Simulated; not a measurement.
## Bands by layer and vacuum level of monolayer HgBr2

How far below the vacuum do the levels of monolayer HgBr2 lie, and where along the normal do they sit? Spin–orbit coupling is left out of the bands unless a step names it.

Program: an electronic-structure code. Level of theory: DFT, r2SCAN, plane-wave PAW, default files, scalar-relativistic. Results are calculated unless marked as measured.

### 1. The starting structure

Symmetry: P3, No. 143, trigonal system. Conventional cell: a = 7.184 Å, b = 7.184 Å, c = 6.827 Å, α = 90.00°, β = 90.00°, γ = 120.00°. Nearest to Hg lie 6 Br at 2.82 to 2.93 Å. Nearest to Hg lie 6 Br at 2.86 to 2.89 Å. Hg has 6 Br at 2.81 to 2.94 Å nearest. Nearest to Br lie 3 Hg at 2.82 to 2.94 Å. Nearest to Br lie 3 Hg at 2.81 to 2.93 Å. Farther neighbours and most contacts between anions are not listed.

### 2. The crystal that the slab is cut from

The crystal itself, as given and without relaxation, is the reference for what the surface changes.

File input.yaml:

```yaml
crystal:
  lattice:
    - [7.1838422869, 0.0, 0.0]
    - [-3.5919211434, 6.2213899172, 0.0]
    - [0.0, 0.0, 6.826969]
  atoms:
    - { symbol: Hg, position: [0.6666666667, 0.3333333333, 0.451394] }
    - { symbol: Hg, position: [0.0, 0.0, 0.472207] }
    - { symbol: Hg, position: [0.3333333333, 0.6666666667, 0.509248] }
    - { symbol: Br, position: [0.6589183333, 0.6704176667, 0.24564] }
    - { symbol: Br, position: [0.6719103333, 0.0105076667, 0.709777] }
    - { symbol: Br, position: [0.3295823333, 0.9885006667, 0.24564] }
    - { symbol: Br, position: [0.3385973333, 0.3280896667, 0.709777] }
    - { symbol: Br, position: [0.9894923333, 0.6614026667, 0.709777] }
    - { symbol: Br, position: [0.0114993333, 0.3410816667, 0.24564] }
kpoints:
  mp_grid: { grid: [6, 6, 4] }
scf:
  occupations: { method: fermi_dirac, width: 0.02 }
  n_extra_bands: 16
hamiltonian:
  xc: r2scan
  pseudopotentials: { kind: paw }
output:
  forces: true
  stress: true
  efg: { contact_densities: true }
  dos:
    projected: true
    de: 0.05
    e_range: [-30, 12]
    nscf_kmesh: { grid: [6, 6, 6] }
```

Started as:

```console
dft run input.yaml --threads 4 --pin off --max-ram 12288MiB --backend cpu --events-out ev --progress --plain --runs-dir out
```

The runs that follow: relaxation; bands by layer. Settings of the main run: cutoff 500 eV, 3×3×1 k-mesh, Fermi-Dirac occupations, smearing width 0.02 eV, photon energies (21.2, 40.8, 1486.7, 2150, 8047.8) eV, gaussian fwhm 0.6 eV, lorentzian fwhm at zero 0.2 eV, lorentzian slope 0.05 eV per eV, sample temperature 20 K, light linear, analyser angle 54.7 deg from the beam (unpolarised) or the polarisation (linear), emission gaussian fwhm 0.8 eV, DOS method Gaussian, spectral half width 0.05 eV, supercell matrix ([1, 0, 0], [0, 1, 0], [0, 0, 1]), paw.

Q: Predict the ionisation potential and electron affinity (Kohn–Sham).

The most electronegative element, Br, holds 93 % of the projected states in the top 2.5 eV of the filled bands, while the other elements hold 56 % at the bottom of the empty ones. The valence top of monolayer HgBr2 lies 7.38 eV below the vacuum and the lowest empty level 4.91 eV. The gap on the path is direct at Γ.

* ionisation potential: 7.38 eV
* electron affinity (Kohn–Sham): 4.91 eV

The scalar-relativistic gap is 0.43 eV wider than in the crystal as given, the usual direction, since the bands that disperse along the stacking narrow in few sheets; relaxation of the sheet may add to it. At 21.2 eV the valence spectrum has its highest listed peaks within 10.8 eV at 0.3 eV (Br 4p), 1.4 eV (Br 4p), 3.7 eV (Br 4p) and 5.4 eV (Hg 5d). At 1486.7 eV the valence spectrum has its highest listed peak within 13 eV at 5.4 eV (Hg 5d). The shell named is the one with most of the intensity, cross sections included, not always the one with most states there. In the main run, from 1486.7 eV towards hard X-rays the Br 4s share grows by 9 points, as its cross section falls more slowly with photon energy than those of the shells it gains on. The structure comes from a computed Materials Project entry, not from a measurement. The in-plane lattice is the parent's, not this functional's own, and band edges are sensitive to such strain. Semilocal functionals put filled localised shells such as Hg 5d too near the top of the filled states. The spectra rest on a 3×3×1 mesh, so closely spaced maxima can be ripples of the mesh. Spin–orbit coupling is left out, which matters for the heavy atoms here. The affinity uses the Kohn–Sham gap, which is too small, so the true affinity is lower and the true ionisation potential usually higher.

Run times and hardware (HgBr2, 9 atoms, cutoff 500 eV), all on 4 threads of Arm Neoverse V2, shared host:

| run | level | k-mesh | dense mesh | wall time |
| --- | --- | --- | --- | --- |
| SCF, fields at the nuclei and DOS | r2SCAN | 6×6×4 | 6×6×6 | 60 s |
| relaxation of atoms | r2SCAN+D3(BJ) | 3×3×1 | – | 56 s |
| SCF, states at listed k-points, fields at the nuclei and DOS | r2SCAN | 3×3×1 | – | 2.4 min |

[Logs are printed without paths, hosts, clocks, repeated set-up lines and the standing remarks that a program may print on its own settings, such as how far it seeks lower states.]

[Hosts, paths, dates, database ids (printed as entryN), source tags and the programs' standing remarks are cut or masked in the printed files.]

[Maps of the electrostatic potential energy from the program leave out the sawtooth potential of an applied field or a dipole correction, so their vacuum need not be flat; work functions include it.]
